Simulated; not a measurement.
# Angle-resolved view of bilayer C3N4

Wanted: the bands by layer, the work function or ionisation potential, and valence spectra of bilayer C3N4.

Method: DFT, LDA, plane-wave PAW, default files, scalar-relativistic.

### 1. Starting point

The structure is hexagonal, space group P-6m2 (No. 187). Conventional cell: a = 7.142 Å, b = 7.142 Å, c = 3.619 Å, α = 90.00°, β = 90.00°, γ = 120.00°. N has 3 C at 1.40 Å nearest. Nearest to N lie 2 C at 1.33 to 1.34 Å. N has 3 C at 1.48 Å nearest. C has 3 N at 1.33 to 1.40 Å nearest. Nearest to C lie 3 N at 1.34 to 1.48 Å. Farther neighbours and most contacts between anions are not listed.

As a file:

```xyz
14
Lattice="7.1416 0.0000 0.0000 -3.5708 6.1849 0.0000 0.0000 0.0000 3.6194" Properties=species:S:1:pos:R:3 pbc="T T T"
N     0.0000    0.0000    0.0000
N    -1.2220    6.1729    0.0000
N    -1.1640    2.0401    0.0000
N     2.3861    4.1567    0.0000
N    -2.3861    4.1567    0.0000
N     1.1640    2.0401    0.0000
N     1.2220    6.1729    0.0000
N     3.5708    2.0616    0.0000
C    -2.3606    5.4861    0.0000
C     0.0000    1.3975    0.0000
C     2.3606    5.4861    0.0000
C     3.5708    3.5399    0.0000
C     2.2906    1.3225    0.0000
C     4.8511    1.3225    0.0000
```

### 2. The crystal that the slab is cut from

The crystal itself, as given and without relaxation, is the reference for what the surface changes.

input.yaml reads:

```yaml
crystal:
  lattice:
    - [7.1416497186, 0.0, 0.0]
    - [-3.5708248593, 6.1848500812, 0.0]
    - [0.0, 0.0, 3.619417]
  atoms:
    - { symbol: "N", position: [0.0, 0.0, 0.0] }
    - { symbol: "N", position: [0.3279216667, 0.9980643333, 0.0] }
    - { symbol: "N", position: [0.0019356667, 0.3298573333, 0.0] }
    - { symbol: "N", position: [0.6701426667, 0.6720783333, 0.0] }
    - { symbol: "N", position: [0.0019356667, 0.6720783333, 0.0] }
    - { symbol: "N", position: [0.3279216667, 0.3298573333, 0.0] }
    - { symbol: "N", position: [0.6701426667, 0.9980643333, 0.0] }
    - { symbol: "N", position: [0.6666666667, 0.3333333333, 0.0] }
    - { symbol: C, position: [0.1129746667, 0.8870253333, 0.0] }
    - { symbol: C, position: [0.1129746667, 0.2259493333, 0.0] }
    - { symbol: C, position: [0.7740506667, 0.8870253333, 0.0] }
    - { symbol: C, position: [0.7861746667, 0.5723493333, 0.0] }
    - { symbol: C, position: [0.4276506667, 0.2138253333, 0.0] }
    - { symbol: C, position: [0.7861746667, 0.2138253333, 0.0] }
kpoints:
  mp_grid: { grid: [6, 6, 8] }
scf:
  occupations: { method: fermi_dirac, width: 0.02 }
  n_extra_bands: 12
hamiltonian:
  xc: lda
  pseudopotentials: { kind: paw }
output:
  forces: true
  stress: true
  dos:
    projected: true
    de: 0.05
    e_range: [-30, 12]
    nscf_kmesh: { grid: [6, 6, 12] }
```

Run with:

```sh
$ dft run input.yaml --threads 4 --pin off --max-ram 14336MiB --backend cpu --events-out ev --progress --plain --runs-dir out
```

Numbers of over 12 decimals in the logs are rounded to 6 here.

The log of the run:

```text
scf.n_extra_bands = 12 over 32 filled bands (N_el = 64.0): the run solves 44 bands
Engine: dft, aarch64-unknown-linux-gnu
Pseudopotentials: kind: paw
Pseudopotential: N, paw, valence charge 5, recommended cutoff 420 eV (normal), N.paw
Pseudopotential: C, paw, valence charge 4, recommended cutoff 420 eV (normal), C.paw
Functional definition: SPW92
  exchange = slater_x
  correlation = pw_c
Crystal: 14 atoms, lattice volume = 159.870 Å³
Basis set: ecut = 420 eV, 3103 PW (Γ)
Bands: 44, of which v1, the nominal top of the filled ones, is band 32 counted from 1 (31 counted from 0)
Symmetry: 12 space group operations
Space group: P-6m2 (ITA 187), of the structure as read, at distance tolerance 5.4e-5 Å
k-points: 35 of 288 (time reversal used)
Non-local potential: N, projectors of the file, l = 0: 2, l = 1: 2, l = 2: 1
Non-local potential: C, projectors of the file, l = 0: 2, l = 1: 2, l = 2: 1
PAW form: soft (Blöchl's): semilocal exchange-correlation on the pseudo side does not see the compensation charge
PAW frozen core: N, regenerated for the run's functional, and the local potential with it (the file was generated under x = pbe(κ = 0.804, μ = 0.219515), c = pbe(β = 0.066725))
PAW frozen core: C, regenerated for the run's functional, and the local potential with it (the file was generated under x = pbe(κ = 0.804, μ = 0.219515), c = pbe(β = 0.066725))
PAW one-centre angular grid: N, 110 points (default); XC on 64 Gauss nodes
PAW one-centre angular grid: C, 110 points (default); XC on 64 Gauss nodes
Initial density: superposition of atomic densities (neutral atoms: chi_scale 0, normalization atom), corrected by the library's trained network
Initial wavefunctions: pseudopotential atomic-orbital guess
Functional: x = slater, c = lda
SCF iter   1: F=—  HF=-4445.384918 eV  |F-HF|=—  |Δ(HF+E_count)|=         —  Δρ=1.79e-2  dr2=6.30e-1  ethr=1.77e-3  ⟨swp⟩=7.8  Hψ=7553  notcnv=0  defer=26
preconditioner: auto → Resta (q_TF=auto, 2.342 Å⁻¹)  ε∞=3.4  [insulator: Δε(μ)=1.121 eV  Ē_g=15.221 eV  σ=0.020 eV  W_gap=1.00  n_scr=32 (ndim 8)  ℏωp=23.5 eV  f_vac=0.200  D(μ)=0.00/eV (n_scr^D=0)  ε∞_Penn≈3.4]
SCF iter   2: F=—  HF=-4445.232305 eV  |F-HF|=—  |Δ(HF+E_count)|=   1.53e-1  Δρ=8.79e-3  dr2=7.46e-2  ethr=9.85e-4  ⟨swp⟩=2.0  Hψ=2706  notcnv=0  defer=245
SCF iter   3: F=—  HF=-4445.212286 eV  |F-HF|=—  |Δ(HF+E_count)|=   2.00e-2  Δρ=3.74e-3  dr2=2.44e-2  ethr=1.17e-4  ⟨swp⟩=2.0  Hψ=2263  notcnv=0  defer=245
SCF iter   4: F=—  HF=-4445.204828 eV  |F-HF|=—  |Δ(HF+E_count)|=   7.46e-3  Δρ=5.88e-4  dr2=1.19e-3  ethr=3.82e-5  ⟨swp⟩=2.7  Hψ=2498  notcnv=0  defer=245
SCF iter   5: F=—  HF=-4445.205491 eV  |F-HF|=—  |Δ(HF+E_count)|=   6.62e-4  Δρ=4.06e-4  dr2=2.97e-4  ethr=1.86e-6  ⟨swp⟩=2.0  Hψ=2296  notcnv=0  defer=245
SCF iter   6: F=—  HF=-4445.205565 eV  |F-HF|=—  |Δ(HF+E_count)|=   7.41e-5  Δρ=1.59e-4  dr2=3.89e-5  ethr=4.64e-7  ⟨swp⟩=2.0  Hψ=2389  notcnv=0  defer=245
SCF iter   7: F=—  HF=-4445.205586 eV  |F-HF|=—  |Δ(HF+E_count)|=   2.13e-5  Δρ=3.74e-5  dr2=3.26e-6  ethr=6.08e-8  ⟨swp⟩=2.0  Hψ=2487  notcnv=0  defer=245
SCF iter   8: F=—  HF=-4445.205593 eV  |F-HF|=—  |Δ(HF+E_count)|=   6.69e-6  Δρ=2.14e-5  dr2=1.24e-6  ethr=5.09e-9  ⟨swp⟩=2.0  Hψ=2073  notcnv=0  defer=245
SCF iter   9: F=-4445.205593 eV  HF=-4445.205593 eV  |F-HF|=7.23e-8  |Δ(HF+E_count)|=   5.06e-7  Δρ=6.09e-6  dr2=5.74e-8  ethr=1.56e-10  ⟨swp⟩=19.2  Hψ=9640  notcnv=0
SCF 1 converged in 9 iterations: F = -4445.205593 eV  dr2 = 5.74e-8
  greatest PAW one-centre occupation: 0.805 electrons in one spin orbital (limit 2), on the N atom at site 5 (counted from 0), in its partial waves of l = 0
NSCF: frozen V_eff on 49 k-points
SCF converged after 9 iterations
Free energy (F): -4445.205593 eV
Harris-Foulkes:  -4445.205593 eV  (|F-HF|=7.23e-8)
Internal energy: -4445.205593 eV  (E = F + TS)
E sigma→0 (E₀):  -4445.205593 eV
Fermi energy:    3.692304 eV
--- Per-component energies (eV) ---
  E_band       = -405.658006
  E_kinetic    = 1584.312933
  E_local      = -4400.942811  (includes V_loc(G=0)·N_el)
  E_nonlocal   = 547.692100
  E_hartree    = 1508.404387
  E_xc         = -747.098375
  E_vxc        = -944.619841  (∫ρ·V_xc dr)
  E_paw        = -1498.092945  (= ΣΔE_a)
  E_vpaw       = -208.915114  (= ΣTr[D̂ρ^β])
  E_aug_tail   = 0.000806  (compensation charges beyond the density's cutoff)
  E_ewald      = -1440.499036
  E_core_change = 1.017347  (= ΣΔE_core)
  E_smearing   = -0.000000  (= −TS)
  E_closure    = -0.000000  (closes the sum)
  Σ components = -4445.205593   (vs F -4445.205593, Δ=0.00e0)
--- Forces (eV/Å), atoms counted from 1 ---
  atom   1  N      0.00000000    -0.00000000     0.00000000
  atom   2  N     -0.52561638     0.53580931     0.00000000
  atom   3  N     -0.20121629    -0.72310179     0.00000000
  atom   4  N      0.72683266     0.18729248     0.00000000
  atom   5  N     -0.72683266     0.18729248     0.00000000
  atom   6  N      0.20121629    -0.72310179     0.00000000
  atom   7  N      0.52561638     0.53580931     0.00000000
  atom   8  N      0.00000000    -0.00000000     0.00000000
  atom   9  C      0.05117173    -0.02954401     0.00000000
  atom  10  C      0.00000000     0.05908802     0.00000000
  atom  11  C     -0.05117173    -0.02954401     0.00000000
  atom  12  C     -0.00000000     0.14539365     0.00000000
  atom  13  C     -0.12591459    -0.07269682     0.00000000
  atom  14  C      0.12591459    -0.07269682     0.00000000
  max |Σ_I F_I| component: 1.11e-16 eV/Å
--- Stress (GPa, compression-positive) ---
      -10.944879       0.000000       0.000000
        0.000000     -10.944879       0.000000
        0.000000       0.000000      -0.138052
  P = ⅓ Tr σ = -7.3426 GPa (-73.426 kbar)
--- Band table (eV; the first three rows and the last of 35) ---
  k-point 0: bands = [... 28 lower, 2.5909, 2.5909, 2.6020, 3.2860, 5.7110, 5.7110, 6.3431, 6.7382, ... 8 higher]
  k-point 1: bands = [... 28 lower, 2.5201, 2.6060, 2.6060, 3.2993, 5.6041, 5.6041, 6.2489, 7.2146, ... 8 higher]
  k-point 2: bands = [... 28 lower, 2.3362, 2.6407, 2.6407, 3.3252, 5.3592, 5.3592, 6.0427, 8.2651, ... 8 higher]
  k-point 34: bands = [... 28 lower, 1.5713, 1.7472, 2.3341, 3.0742, 4.0172, 4.6581, 6.0840, 7.8311, ... 8 higher]
```

The job ended after 19 s (4 threads of Arm Neoverse V1, shared host; peak memory 0.58 GiB).

This step gave:

| Item | Value |
| --- | --- |
| free energy | -4445.2056 eV |
| Fermi energy | 3.692 eV |
| symmetry operations | 12 |
| pressure | -7.343 GPa |
| gap on the k-mesh | 0.6647 eV |
| zero of energy | valence-band maximum |
| share of occupied states in no projected shell | 0.0081 of the occupied states in the window |

Simulated valence spectra by photon energy, shown to 13 eV, since a deeper line would dwarf them at some energies; the 100 % can be that line's tail at the edge; this run's widths, added to any smearing of the DOS itself: Gaussian 0.45 eV, Lorentzian 0.2 eV plus 0.03 an eV of depth. Table of intensity by binding energy, zero at the valence-band maximum; values in % of the maximum within 13 eV:

```csv
binding energy (eV),21.2 eV,60 eV,1486.7 eV,5414.7 eV,9251.7 eV
-1,2.66,2.66,2.56,2.47,2.46
0,42.5,43.1,43.2,42.1,42.0
1,91.7,91.8,84.6,81.5,81.1
2,47.9,44.6,21.4,17.7,17.2
3,74.6,76.1,88.8,88.4,88.4
4,78.5,63.7,34.1,29.8,29.2
5,51.0,42.0,25.7,23.2,22.9
6,47.2,34.8,8.59,5.26,4.78
7,79.5,59.5,15.9,10.2,9.34
8,63.8,48.7,17.4,13.0,12.3
9,55.9,43.9,22.3,18.7,18.1
10,57.6,48.0,35.6,32.7,32.1
11,47.3,44.4,34.6,32.1,31.6
12,-,25.6,37.8,37.4,37.2
```

The spectra weight each projected shell by its atomic cross section (Dirac–Hartree–Slater) and angular factor, for linear light with the analyser at 30° from the polarisation. Broadening, on top of any smearing of the DOS itself: a Gaussian of 0.45 eV and a Lorentzian of 0.2 eV plus 0.03 times the binding energy (full widths), Fermi edge at 77 K. Curves are cut 10 eV under the photon energy, above any shell that the free atom's threshold puts out of reach, or at the lower edge of the window: 11.2 eV at 21.2 eV, 24.3 eV at 60 eV, 24.3 eV at 1486.7 eV, 24.3 eV at 5414.7 eV and 24.3 eV at 9251.7 eV. Dipole terms alone, which is rough above 3 keV; no background, satellites or final-state effects.

Share of each shell in the spectrum's area (%), by photon energy:

```csv
shell,21.2 eV,60 eV,1486.7 eV,5414.7 eV,9251.7 eV
N 2s,0.0,15.6,72.6,78.3,79.3
N 2p,70.9,60.0,6.0,1.5,0.9
C 2s,0.4,7.2,20.3,19.9,19.7
C 2p,28.7,17.2,1.1,0.3,0.1
```

[end of part 1 of 4]

[Logs are printed without paths, hosts, clocks, repeated set-up lines and the standing remarks that a program may print on its own settings, such as how far it seeks lower states.]

[Hosts, paths, dates, database ids (printed as entryN), source tags and the programs' standing remarks are cut or masked in the printed files.]

[Maps of the electrostatic potential energy from the program leave out the sawtooth potential of an applied field or a dipole correction, so their vacuum need not be flat; work functions include it.]
